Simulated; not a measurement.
# ZnSe (F-43m): V_Se, q = +1

Aim: the structure, spin and electronic states of V_Se in ZnSe (F-43m) with charge +1. The model is a cell of 54 host atoms with 1 Se taken out.

Main program and level: unnamed code; plane-wave PAW DFT, r2SCAN and PBEsol; relaxation and single points of a defect supercell at fixed charge in a uniform background.

## 1. The starting structure

The cell holds 53 atoms: 27 Zn and 26 Se. Cell: a = 12.017 Å, b = 12.017 Å, c = 12.017 Å, α = 60.0°, β = 60.0°, γ = 60.0°. It derives from ZnSe (space group F-43m). Nearest the centre at fractional (0.417, 0.417, 0.417): Zn44 at 2.45 Å, Zn28 at 2.45 Å, Zn32 at 2.45 Å, Zn27 at 2.45 Å, Se33 at 4.01 Å, Se45 at 4.01 Å, Se29 at 4.01 Å, Se16 at 4.01 Å. The cell carries charge +1.

Screening for the image-charge correction: ε∞ = 7.48, ε0 = 10.54, computed on the host (DFPT, PBEsol, on the r2SCAN cell), and a cell off the functional's own equilibrium shifts the ionic part.

The cell's shortest repeat is 12.0 Å.

Spin is on, and the cell's moment is fixed at 1 μB.

## 2. Relaxing the atoms, r2SCAN

Each atom starts 0.05 Å or so off its site in a random direction: a symmetric start keeps its symmetry, and would miss off-centre moves and Jahn–Teller distortions. Forces are taken at one point at (¼, ¼, ¼). The cell holds 1 electron fewer than the neutral one, with a uniform background that keeps it neutral on the whole. The electron count is odd, so at least one spin is unpaired; this run locks the moment at 1 μB.

qp1_M1.relax/input.yaml reads:

```yaml
crystal:
  lattice:
    - [0.0, 8.4973275, 8.4973275]
    - [8.4973275, 0.0, 8.4973275]
    - [8.4973275, 8.4973275, 0.0]
  atoms:
    - { symbol: Zn, position: [0.0, 0.0, 0.0] }
    - { symbol: Se, position: [0.08333333, 0.08333333, 0.08333333] }
    - { symbol: Zn, position: [0.0, 0.0, 0.33333333] }
    - { symbol: Se, position: [0.08333333, 0.08333333, 0.41666667] }
    - { symbol: Zn, position: [0.0, 0.0, 0.66666667] }
    - { symbol: Se, position: [0.08333333, 0.08333333, 0.75] }
    - { symbol: Zn, position: [0.0, 0.33333333, 0.0] }
    - { symbol: Se, position: [0.08333333, 0.41666667, 0.08333333] }
    - { symbol: Zn, position: [0.0, 0.33333333, 0.33333333] }
    - { symbol: Se, position: [0.08333333, 0.41666667, 0.41666667] }
    - { symbol: Zn, position: [0.0, 0.33333333, 0.66666667] }
    - { symbol: Se, position: [0.08333333, 0.41666667, 0.75] }
    - { symbol: Zn, position: [0.0, 0.66666667, 0.0] }
    - { symbol: Se, position: [0.08333333, 0.75, 0.08333333] }
    - { symbol: Zn, position: [0.0, 0.66666667, 0.33333333] }
    - { symbol: Se, position: [0.08333333, 0.75, 0.41666667] }
    - { symbol: Zn, position: [0.0, 0.66666667, 0.66666667] }
    - { symbol: Se, position: [0.08333333, 0.75, 0.75] }
    - { symbol: Zn, position: [0.33333333, 0.0, 0.0] }
    - { symbol: Se, position: [0.41666667, 0.08333333, 0.08333333] }
    - { symbol: Zn, position: [0.33333333, 0.0, 0.33333333] }
    - { symbol: Se, position: [0.41666667, 0.08333333, 0.41666667] }
    - { symbol: Zn, position: [0.33333333, 0.0, 0.66666667] }
    - { symbol: Se, position: [0.41666667, 0.08333333, 0.75] }
    - { symbol: Zn, position: [0.33333333, 0.33333333, 0.0] }
    - { symbol: Se, position: [0.41666667, 0.41666667, 0.08333333] }
    - { symbol: Zn, position: [0.33333333, 0.33333333, 0.33333333] }
    - { symbol: Zn, position: [0.33333333, 0.33333333, 0.66666667] }
    - { symbol: Se, position: [0.41666667, 0.41666667, 0.75] }
    - { symbol: Zn, position: [0.33333333, 0.66666667, 0.0] }
    - { symbol: Se, position: [0.41666667, 0.75, 0.08333333] }
    - { symbol: Zn, position: [0.33333333, 0.66666667, 0.33333333] }
    - { symbol: Se, position: [0.41666667, 0.75, 0.41666667] }
    - { symbol: Zn, position: [0.33333333, 0.66666667, 0.66666667] }
    - { symbol: Se, position: [0.41666667, 0.75, 0.75] }
    - { symbol: Zn, position: [0.66666667, 0.0, 0.0] }
    - { symbol: Se, position: [0.75, 0.08333333, 0.08333333] }
    - { symbol: Zn, position: [0.66666667, 0.0, 0.33333333] }
    - { symbol: Se, position: [0.75, 0.08333333, 0.41666667] }
    - { symbol: Zn, position: [0.66666667, 0.0, 0.66666667] }
    - { symbol: Se, position: [0.75, 0.08333333, 0.75] }
    - { symbol: Zn, position: [0.66666667, 0.33333333, 0.0] }
    - { symbol: Se, position: [0.75, 0.41666667, 0.08333333] }
    - { symbol: Zn, position: [0.66666667, 0.33333333, 0.33333333] }
    - { symbol: Se, position: [0.75, 0.41666667, 0.41666667] }
    - { symbol: Zn, position: [0.66666667, 0.33333333, 0.66666667] }
    - { symbol: Se, position: [0.75, 0.41666667, 0.75] }
    - { symbol: Zn, position: [0.66666667, 0.66666667, 0.0] }
    - { symbol: Se, position: [0.75, 0.75, 0.08333333] }
    - { symbol: Zn, position: [0.66666667, 0.66666667, 0.33333333] }
    - { symbol: Se, position: [0.75, 0.75, 0.41666667] }
    - { symbol: Zn, position: [0.66666667, 0.66666667, 0.66666667] }
    - { symbol: Se, position: [0.75, 0.75, 0.75] }
  host:
    repeats: [3, 3, 3]
    atoms:
      - { symbol: Zn, position: [0.0, 0.0, 0.0] }
      - { symbol: Se, position: [0.25, 0.25, 0.25] }
total_charge: 1
basis:
  ecutwfc: 500
  xc_grid: 2
hamiltonian:
  xc: r2scan
  pseudopotentials: { kind: paw, paw: { folder: soft_1 } }
kpoints:
  mp_grid: { grid: [1, 1, 1], shift: [0.25, 0.25, 0.25] }
magnetization:
  spin_polarized: true
  initial_magnetization: 1
  spin_locking: { lock_magnetization: hard }
scf:
  occupations: { method: fixed }
  max_iter: 100
output:
  forces: true
  charged_corrections:
    epsilon: 7.48
    static_epsilon: 10.54
    defect_position: [0.416667, 0.416667, 0.416667]
relax:
  f_tol: 0.02
  max_steps: 80
  random_displacement: { amplitude: 0.05, seed: 5558 }
checkpoint:
  write: "../qp1_M1.relax.run"
  compress: false
  write_wavefunctions: true
  write_every: 100000
```

Run with:

```
$ dft run input.yaml --threads 6 --pin off --max-ram 37683MiB --backend cuda --events-out ev --progress --plain --runs-dir out
```

Numbers of over 12 decimals in the logs are rounded to 6 here.

What it wrote:

```text
[... repeated set-up lines and file paths are left out, and long positions are rounded to six places ...]
Warning: This run holds its total moment fixed (magnetization.spin_locking.lock_magnetization: hard) and mixes its density by anderson or broyden (scf.mixing.algorithm, typed or taken by auto). [...]
Engine: dft, x86_64-unknown-linux-gnu
Pseudopotentials: kind: paw
Pseudopotential: Zn, paw, valence charge 12, recommended cutoff 500 eV (meta_gga), soft_1/Zn.paw
Pseudopotential: Se, paw, valence charge 16, recommended cutoff 500 eV (meta_gga), soft_1/Se.paw
Functional definition: r2SCAN
  parameter k0 = 0.174
  parameter k1 = 0.065
  parameter a1 = 4.9479
  exchange = r2scan_x(k0 = k0, k1 = k1, a1 = a1)
  correlation = r2scan_c
device memory: the entry about to start is reckoned to put 10.1 GiB on a device that reports 70.4 GiB free
GPU FFT provider: cuFFT
GPU libraries: cuBLAS 13.8.2, cuFFT 12.4.0, cuSOLVER 12.3.4
Crystal: 53 atoms, lattice volume = 1227.092 Å³
Basis set: ecut = 500 eV, 30923 PW (Γ), exchange–correlation on 180×180×180 points (8 copies of the dense FFT grid, shifted against one another)
Bands: 444, of which v1, the nominal top of the filled ones, is band 370 counted from 1 (369 counted from 0)
Symmetry: 1 space group operations
k-points: 1
Non-local potential: Zn, projectors of the file, l = 0: 2, l = 1: 2, l = 2: 3, l = 3: 1
Non-local potential: Se, projectors of the file, l = 0: 2, l = 1: 2, l = 2: 3, l = 3: 1
PAW form: soft (Blöchl's): semilocal exchange-correlation on the pseudo side does not see the compensation charge
PAW frozen core: Zn, regenerated for the run's functional (the file was generated under x = pbe(κ = 0.804, μ = 0.219515), c = pbe(β = 0.066725))
PAW frozen core: Se, regenerated for the run's functional (the file was generated under x = pbe(κ = 0.804, μ = 0.219515), c = pbe(β = 0.066725))
PAW one-centre angular grid: Zn, 590 points (default); XC on 160 Gauss nodes
PAW one-centre angular grid: Se, 590 points (default); XC on 160 Gauss nodes
Initial density: superposition of atomic densities (chi_scale 0.1, normalization cell, long waves kept (reshape's long-wave potential 0.18 eV rms))
Starting moments: Σ|m| = 1 μB on 53 of 53 sites
Initial wavefunctions: pseudopotential atomic-orbital guess
GPU buffer pool allocated for 729000 grid points (all kernels)
GPU transforms: local potential and band sums: pruned to the plane-wave sphere, on 90×90×90
Functional: x = r2scan, c = r2scan; τ floored in thin density (d = 2e-4 eV/Å³)
SCF iter   1: F=—  HF=-232279.706677 eV  |F-HF|=—  |Δ(HF+E_count)|=         —  Δρ=3.87e-2 (↑3.71e-2 ↓3.87e-2)  dr2=3.83e1  dr2_τ=4.37e-2  dr2_m=4.82e-2  M=1.000 μB ∫|m|=1.014 μB  β_m=1.20  ethr=3.10e-3  ⟨swp⟩=4.0  Hψ=2970  notcnv=0  defer=142
preconditioner: auto → Resta (q_TF=auto, 2.507 Å⁻¹)  ε∞=4.3  [insulator: Δε(μ)=0.657 eV  Ē_g=12.757 eV  n_scr=330 (ndim 8)  ℏωp=23.2 eV  f_vac=0.067  ε∞_Penn≈4.3]
spin=Collinear: Resta preconditioning applied to the charge; magnetization (m = ρ↑ − ρ↓) channel mixes plain (no charge-response kernel on spin).
SCF iter   2: F=—  HF=-232272.118758 eV  |F-HF|=—  |Δ(HF+E_count)|=    7.59e0  Δρ=1.95e-2 (↑1.95e-2 ↓1.94e-2)  dr2=1.11e1  dr2_τ=1.64e-2  dr2_m=1.58e-3  M=1.000 μB ∫|m|=1.118 μB  β_m=1.20  ethr=3.10e-3  ⟨swp⟩=2.0  Hψ=1426  notcnv=0  defer=138  κ⁻¹=1.0e0(r=1)
SCF iter   3: F=—  HF=-232270.171923 eV  |F-HF|=—  |Δ(HF+E_count)|=    1.95e0  Δρ=6.15e-3 (↑6.15e-3 ↓6.01e-3)  dr2=1.33e0  dr2_τ=3.35e-3  dr2_m=2.36e-3  M=1.000 μB ∫|m|=1.125 μB  β_m=1.20  ethr=1.50e-3  ⟨swp⟩=2.0  Hψ=1188  notcnv=0  defer=140  κ⁻¹=1.1e-2(r=2)
SCF iter   4: F=—  HF=-232270.082445 eV  |F-HF|=—  |Δ(HF+E_count)|=   8.95e-2  Δρ=2.38e-3 (↑2.02e-3 ↓2.38e-3)  dr2=2.09e-1  dr2_τ=5.92e-4  dr2_m=4.56e-3  M=1.000 μB ∫|m|=1.100 μB  β_m=1.20  ethr=1.81e-4  ⟨swp⟩=3.0  Hψ=1424  notcnv=0  defer=145  κ⁻¹=5.3e-3(r=3)
SCF iter   5: F=—  HF=-232270.321552 eV  |F-HF|=—  |Δ(HF+E_count)|=   2.39e-1  Δρ=2.07e-3 (↑2.07e-3 ↓1.96e-3)  dr2=1.14e-1  dr2_τ=2.37e-4  dr2_m=2.71e-4  M=1.000 μB ∫|m|=1.097 μB  β_m=1.20  ethr=2.83e-5  ⟨swp⟩=3.0  Hψ=1236  notcnv=0  defer=145  κ⁻¹=1.0e-3(r=4)
SCF iter   6: F=—  HF=-232270.262106 eV  |F-HF|=—  |Δ(HF+E_count)|=   5.94e-2  Δρ=9.75e-4 (↑9.54e-4 ↓9.75e-4)  dr2=2.79e-2  dr2_τ=5.31e-5  dr2_m=3.98e-5  M=1.000 μB ∫|m|=1.099 μB  β_m=1.20  ethr=1.54e-5  ⟨swp⟩=2.0  Hψ=911  notcnv=0  defer=145  κ⁻¹=1.7e-4(r=5)
SCF iter   7: F=—  HF=-232270.235656 eV  |F-HF|=—  |Δ(HF+E_count)|=   2.64e-2  Δρ=3.81e-4 (↑3.81e-4 ↓3.75e-4)  dr2=3.28e-3  dr2_τ=1.54e-5  dr2_m=7.85e-6  M=1.000 μB ∫|m|=1.098 μB  β_m=1.20  ethr=3.77e-6  ⟨swp⟩=2.5  Hψ=1207  notcnv=0  defer=145  κ⁻¹=3.3e-5(r=6)
SCF iter   8: F=—  HF=-232270.241443 eV  |F-HF|=—  |Δ(HF+E_count)|=   5.79e-3  Δρ=2.53e-4 (↑2.44e-4 ↓2.53e-4)  dr2=1.54e-3  dr2_τ=3.50e-6  dr2_m=4.24e-6  M=1.000 μB ∫|m|=1.098 μB  β_m=1.20  ethr=4.44e-7  ⟨swp⟩=2.0  Hψ=1344  notcnv=0  defer=145  κ⁻¹=9.1e-6(r=7)
SCF iter   9: F=—  HF=-232270.242998 eV  |F-HF|=—  |Δ(HF+E_count)|=   1.55e-3  Δρ=1.98e-4 (↑1.98e-4 ↓1.95e-4)  dr2=1.15e-3  dr2_τ=1.82e-6  dr2_m=3.80e-7  M=1.000 μB ∫|m|=1.098 μB  β_m=1.20  ethr=2.08e-7  ⟨swp⟩=2.0  Hψ=1180  notcnv=0  defer=145  κ⁻¹=1.1e-6(r=8)
SCF iter  10: F=—  HF=-232270.242383 eV  |F-HF|=—  |Δ(HF+E_count)|=   6.15e-4  Δρ=8.66e-5 (↑8.63e-5 ↓8.66e-5)  dr2=2.55e-4  dr2_τ=3.77e-7  dr2_m=1.35e-7  M=1.000 μB ∫|m|=1.098 μB  β_m=1.20  ethr=1.56e-7  ⟨swp⟩=2.5  Hψ=1052  notcnv=0  defer=145  κ⁻¹=9.6e-7(r=8)
SCF iter  11: F=—  HF=-232270.242176 eV  |F-HF|=—  |Δ(HF+E_count)|=   2.07e-4  Δρ=1.99e-5 (↑1.89e-5 ↓1.99e-5)  dr2=1.73e-5  dr2_τ=4.17e-8  dr2_m=3.29e-8  M=1.000 μB ∫|m|=1.098 μB  β_m=1.20  ethr=3.44e-8  ⟨swp⟩=2.0  Hψ=1137  notcnv=0  defer=145  κ⁻¹=2.6e-6(r=8)
SCF iter  12: F=-232270.242163 eV  HF=-232270.242166 eV  |F-HF|=2.55e-6  |Δ(HF+E_count)|=   1.02e-5  Δρ=7.28e-6 (↑7.28e-6 ↓6.79e-6)  dr2=1.53e-6  dr2_τ=5.99e-9  dr2_m=5.27e-8  M=1.000 μB ∫|m|=1.098 μB  ethr=1.35e-9  ⟨swp⟩=4.0  Hψ=2761  notcnv=0
SCF 1 converged in 12 iterations: F = -232270.242163 eV  dr2 = 1.53e-6
  greatest PAW one-centre occupation: 1.000 electrons in one spin orbital (limit 2), on the Se atom at site 9 (counted from 0), in its partial waves of l = 2
relax step   1: F+E_penalty+E_count = -232270.24216309 eV  Δ(F+E_penalty+E_count) = +0.000e0 eV  max|allowed force component| = 6.425e-1 eV/Å  Δτ_max = 0.0000 Å  (12 SCF iters, dr2 threshold 1.00e-5 eV, accepted)
[... the SCF cycles and remarks between the steps are left out from here to the last step ...]
[...]
SCF iter   4: F=—  HF=-232270.940282 eV  |F-HF|=—  |Δ(HF+E_count)|=   7.56e-5  Δρ=5.15e-5 (↑5.15e-5 ↓4.79e-5)  dr2=1.19e-4  dr2_τ=2.76e-7  dr2_m=1.45e-6  M=1.000 μB ∫|m|=1.108 μB  β_m=1.20  ethr=2.03e-7  ⟨swp⟩=2.5  Hψ=1180  notcnv=0  defer=145  κ⁻¹=1.4e-3(r=3)
SCF iter   5: F=—  HF=-232270.940737 eV  |F-HF|=—  |Δ(HF+E_count)|=   4.55e-4  Δρ=2.65e-5 (↑2.55e-5 ↓2.65e-5)  dr2=5.75e-5  dr2_τ=8.66e-8  dr2_m=6.04e-7  M=1.000 μB ∫|m|=1.108 μB  β_m=1.20  ethr=1.61e-8  ⟨swp⟩=2.0  Hψ=1174  notcnv=0  defer=141  κ⁻¹=1.2e-3(r=4)
SCF iter   6: F=—  HF=-232270.940746 eV  |F-HF|=—  |Δ(HF+E_count)|=   8.64e-6  Δρ=1.03e-5 (↑1.03e-5 ↓8.49e-6)  dr2=1.04e-5  dr2_τ=9.92e-9  dr2_m=4.77e-8  M=1.000 μB ∫|m|=1.108 μB  β_m=1.20  ethr=7.78e-9  ⟨swp⟩=2.0  Hψ=1226  notcnv=0  defer=140  κ⁻¹=1.1e-4(r=5)
SCF iter   7: F=—  HF=-232270.940746 eV  |F-HF|=—  |Δ(HF+E_count)|=   5.28e-7  Δρ=5.72e-6 (↑5.54e-6 ↓5.72e-6)  dr2=3.31e-6  dr2_τ=4.45e-9  dr2_m=5.16e-9  M=1.000 μB ∫|m|=1.108 μB  β_m=1.20  ethr=1.41e-9  ⟨swp⟩=2.0  Hψ=1199  notcnv=0  defer=140  κ⁻¹=4.9e-5(r=6)
SCF iter   8: F=—  HF=-232270.940746 eV  |F-HF|=—  |Δ(HF+E_count)|=   6.86e-7  Δρ=2.91e-6 (↑2.91e-6 ↓2.70e-6)  dr2=2.69e-7  dr2_τ=1.51e-9  dr2_m=2.09e-8  M=1.000 μB ∫|m|=1.108 μB  β_m=1.20  ethr=4.48e-10  ⟨swp⟩=2.0  Hψ=1227  notcnv=0  defer=140  κ⁻¹=8.4e-6(r=7)
SCF iter   9: F=—  HF=-232270.940747 eV  |F-HF|=—  |Δ(HF+E_count)|=   2.71e-7  Δρ=1.74e-6 (↑1.74e-6 ↓1.74e-6)  dr2=1.33e-7  dr2_τ=3.72e-10  dr2_m=4.08e-10  M=1.000 μB ∫|m|=1.108 μB  β_m=1.20  ethr=1.35e-11  ⟨swp⟩=3.5  Hψ=2588  notcnv=0  κ⁻¹=1.8e-6(r=8)
SCF iter  10: F=-232270.940747 eV  HF=-232270.940747 eV  |F-HF|=1.18e-8  |Δ(HF+E_count)|=   7.43e-8  Δρ=9.61e-7 (↑9.23e-7 ↓9.61e-7)  dr2=4.32e-8  dr2_τ=1.30e-10  dr2_m=4.58e-10  M=1.000 μB ∫|m|=1.108 μB  ethr=1.35e-11  ⟨swp⟩=3.5  Hψ=2367  notcnv=0
SCF 7 converged in 10 iterations: F = -232270.940747 eV  dr2 = 4.32e-8
relax step   7: F+E_penalty+E_count = -232270.94074661 eV  Δ(F+E_penalty+E_count) = -1.059e-3 eV  max|allowed force component| = 7.676e-3 eV/Å  Δτ_max = 0.0198 Å  (10 SCF iters, accepted)
NSCF: frozen V_eff on 1 k-points
the band table was solved once a step of the walk had ended and its energy, with any forces and stress, was formed, with the checks that follow a solve (3926 applications of the Hamiltonian). They found nothing against the state; [...]
iter 1 solved again at ethr=5.87e-12 eV; its pass at ethr=3.10e-3 eV (dr2=4.33e-8 eV) is discarded
SCF iter   1: F=—  HF=-232270.940747 eV  |F-HF|=—  |Δ(HF+E_count)|=         —  Δρ=9.61e-7 (↑9.23e-7 ↓9.61e-7)  dr2=4.32e-8  dr2_τ=1.29e-10  dr2_m=4.56e-10  M=1.000 μB ∫|m|=1.108 μB  β_m=1.20  ethr=5.87e-12  ⟨swp⟩=2.0  Hψ=2945  notcnv=0
SCF iter   2: F=-232270.940747 eV  HF=-232270.940747 eV  |F-HF|=9.60e-9  |Δ(HF+E_count)|=   5.82e-9  Δρ=7.31e-7 (↑7.15e-7 ↓7.31e-7)  dr2=2.88e-8  dr2_τ=7.15e-11  dr2_m=1.72e-11  M=1.000 μB ∫|m|=1.108 μB  ethr=5.84e-12  ⟨swp⟩=3.0  Hψ=1848  notcnv=0
SCF 8 converged in 2 iterations: F = -232270.940747 eV  dr2 = 2.88e-8
NSCF: frozen V_eff on 1 k-points
the band table was solved once a step of the walk had ended and its energy, with any forces and stress, was formed, with the checks that follow a solve (3164 applications of the Hamiltonian). They found nothing against the state; [...]
SCF converged after 2 iterations
Stability not checked: this state was not tested for a lower state beside it, because the mixer in use, unlike msr1, does not test its closes by its own steps (another_mixer; see scf.mixing.algorithm and scf.lower_state_search)
Magnetization: 1.0000 μB (370.0000 up, 369.0000 down)
Absolute magnetization: 1.1184 μB (∫|ρ↑−ρ↓|, with the PAW one-centre terms)
Spin contamination: 0.0032 ħ² per cell (⟨S²⟩ above its minimum at these occupations)
Per-site moments (μB) at R_I (Å): [(6.337734596190803e-5, 1.005995), (0.000400931, 1.005995), (0.0084605, 1.008374), [... 50 left out ...]
Free energy (F): -232270.940747 eV
Harris-Foulkes:  -232270.940747 eV  (|F-HF|=9.60e-9)
Internal energy: -232270.940747 eV  (E = F + TS)
E sigma→0 (E₀):  -232270.940747 eV
Fermi energy:    6.972915 (↑ 6.972915, ↓ 5.909930) eV
--- Per-component energies (eV) ---
  E_band       = -10717.285459
  E_kinetic    = 6825.707080
  E_local      = -131096.827178  (includes V_loc(G=0)·N_el)
  E_nonlocal   = 13112.959849
  E_hartree    = 60565.057827
  E_xc         = -3974.852855
  E_vxc        = -3892.005022  (∫ρ·V_xc dr)
  E_paw        = -107431.073135  (= ΣΔE_a)
  E_vpaw       = -16991.380439  (= ΣTr[D̂ρ^β])
  E_aug_tail   = 0.001947  (compensation charges beyond the density's cutoff)
  E_vtau       = 194.141174  (kinetic-family band-sum trace: ∫τ·v_τ [+ j·A + Jᵃ·Aᵃ] dr)
  E_ewald      = -70221.099867
  E_core_change = -50.814415  (= ΣΔE_core)
  E_smearing   = -0.000000  (= −TS)
  E_closure    = -0.000000  (closes the sum)
  E_deformation_potential = 11.992096  (in the stress; not in F)
  Σ components = -232270.940747   (vs F -232270.940747, Δ=0.00e0)
--- Forces (eV/Å), atoms counted from 1 ---
  atom   1  Zn    -0.00011351    -0.00106528     0.00055528
  atom   2  Se     0.00041190     0.00091552     0.00033980
  [... 9 atoms left out ...]
  atom  12  Se    -0.00028512    -0.00020948     0.00036969
  [... 13 atoms left out ...]
  atom  26  Se    -0.00032210     0.00007381    -0.00135609
  atom  27  Zn    -0.00013260    -0.00074875    -0.00117060
  atom  28  Zn    -0.00299147    -0.00299099     0.00506759
  atom  29  Se    -0.00057467     0.00076855     0.00059245
  [... 1 atom left out ...]
  atom  31  Se     0.00000918     0.00038649     0.00075364
  atom  32  Zn    -0.00262594     0.00470605    -0.00174289
  atom  33  Se    -0.00036100     0.00004740     0.00056297
  [... 10 atoms left out ...]
  atom  44  Zn     0.00768497    -0.00312023    -0.00401032
  atom  45  Se    -0.00049793    -0.00087939    -0.00043879
  [... 8 atoms left out ...]
  max |Σ_I F_I| component: 2.33e-4 eV/Å
--- Charged-cell corrections in eV (Makov–Payne, q = +1.000 e, ε = 10.540) ---
  F (periodic)     = -232270.940747  (uncorrected; the corrections below are reported, never added to it)
  E_corr1          = +0.184287  (monopole, q²α_M/2εL)
  F Makov-Payne    = -232270.756459  (F + E_corr1; no measured alignment; for a localised charge, not one spread in a band: unchecked)
  no potential alignment in this run, which stands beside a crystal: run the host's input off dft write-host-input, and read the two finished runs by dft place-levels (neither reads a slab, a wire or a sheet, whose cell leaves a vacuum)
--- Band table (eV) ---
  k-point 0 ↑: bands = ["-41.6507", "-41.6506", "-41.6483", "-41.6480", [... 436 left out ...] "14.0625", "14.0650", "14.1527", "14.1536"]
  k-point 0 ↓: bands = ["-41.6491", "-41.6490", "-41.6462", "-41.6461", [... 436 left out ...] "14.0691", "14.1468", "14.1588", "14.1595"]
--- Relaxed structure (7 steps of the walk, 5 accepted, 0 SCFs on fresh bases) ---
  F+E_penalty+E_count = -232270.94074661 eV   max|allowed force component| = 7.676e-3 eV/Å
  atoms:
    - { symbol: Zn, position: [0.000228, 0.000624, 0.000184] }
    - { symbol: Se, position: [0.083082, 0.083506, 0.083002] }
    [... 9 atoms left out ...]
    - { symbol: Se, position: [0.083221, 0.417914, 0.747954] }
    [... 13 atoms left out ...]
    - { symbol: Se, position: [0.417775, 0.418249, 0.080334] }
    - { symbol: Zn, position: [0.321082, 0.321593, 0.321067] }
    - { symbol: Zn, position: [0.328472, 0.329130, 0.683001] }
    - { symbol: Se, position: [0.418056, 0.418550, 0.748336] }
    [... 1 atom left out ...]
    - { symbol: Se, position: [0.417326, 0.748407, 0.083398] }
    - { symbol: Zn, position: [0.328641, 0.682952, 0.328810] }
    - { symbol: Se, position: [0.418050, 0.748802, 0.418004] }
    [... 10 atoms left out ...]
    - { symbol: Zn, position: [0.684404, 0.328542, 0.327990] }
    - { symbol: Se, position: [0.748517, 0.418509, 0.418027] }
    [... 8 atoms left out ...]
```

Elapsed: 20 s, on 1 × NVIDIA H100 80GB HBM3 with 6 threads of AMD EPYC 7R13 (Zen 3), shared host; peak memory 3.3 GiB.

The steps of the relaxation:

| step | energy less that of the first step (eV) | largest force component (eV/Å) |
| --- | --- | --- |
| 1 | 0.0000 | 0.6425 |
| 2 | -0.5862 | 0.2890 |
| 3 | -0.6913 | 0.0619 |
| 4 | -0.6882 | 0.0799 |
| 5 | -0.6975 | 0.0284 |
| 6 | -0.6961 | 0.0490 |
| 7 | -0.6986 | 0.0077 |

Relaxation steps 4, 6 were tried and not accepted.

The atoms that moved most (Å, from the sites as typed, ahead of the random displacement, the mean shift of all atoms taken out):

| atom | dx | dy | dz | length |
| --- | --- | --- | --- | --- |
| Zn27 | -0.204 | -0.205 | -0.205 | 0.355 |
| Zn44 | -0.087 | 0.108 | 0.109 | 0.176 |
| Zn28 | 0.103 | 0.100 | -0.078 | 0.164 |
| Zn32 | 0.100 | -0.075 | 0.097 | 0.158 |
| Zn34 | 0.033 | 0.003 | 0.004 | 0.034 |
| Zn46 | 0.004 | 0.033 | 0.003 | 0.033 |
| Zn50 | 0.004 | 0.003 | 0.033 | 0.033 |
| Zn17 | 0.029 | 0.011 | 0.011 | 0.033 |

The largest force component ends at 0.0077 eV/Å, within the tolerance of 0.02 eV/Å. The energy fell by 0.70 eV, counted from the randomly displaced start.

Neighbours of the ideal centre at the end:

| atom | distance (Å) |
| --- | --- |
| Zn32 | 2.613 |
| Zn28 | 2.613 |
| Zn44 | 2.627 |
| Zn27 | 2.809 |
| Se24 | 3.990 |
| Se39 | 3.993 |
| Se12 | 3.994 |
| Se31 | 3.996 |
| Se16 | 3.996 |
| Se43 | 3.996 |
| Se29 | 4.005 |
| Se45 | 4.007 |
| Se33 | 4.008 |
| Se22 | 4.023 |
| Se10 | 4.025 |
| Se26 | 4.026 |

(Continued in part 2 of 2.)

[Logs are printed without paths, hosts, clocks, repeated set-up lines and the standing remarks that a program may print on its own settings, such as how far it seeks lower states.]

[Hosts, paths, dates, database ids (printed as entryN), source tags and the programs' standing remarks are cut or masked in the printed files.]

[A defect's name tells the site on which it was built; relaxed atoms can leave that site.]

[For some hosts the program warned that the k-mesh of the response run may be too coarse for force constants and the static dielectric constant; such warnings are not shown here.]
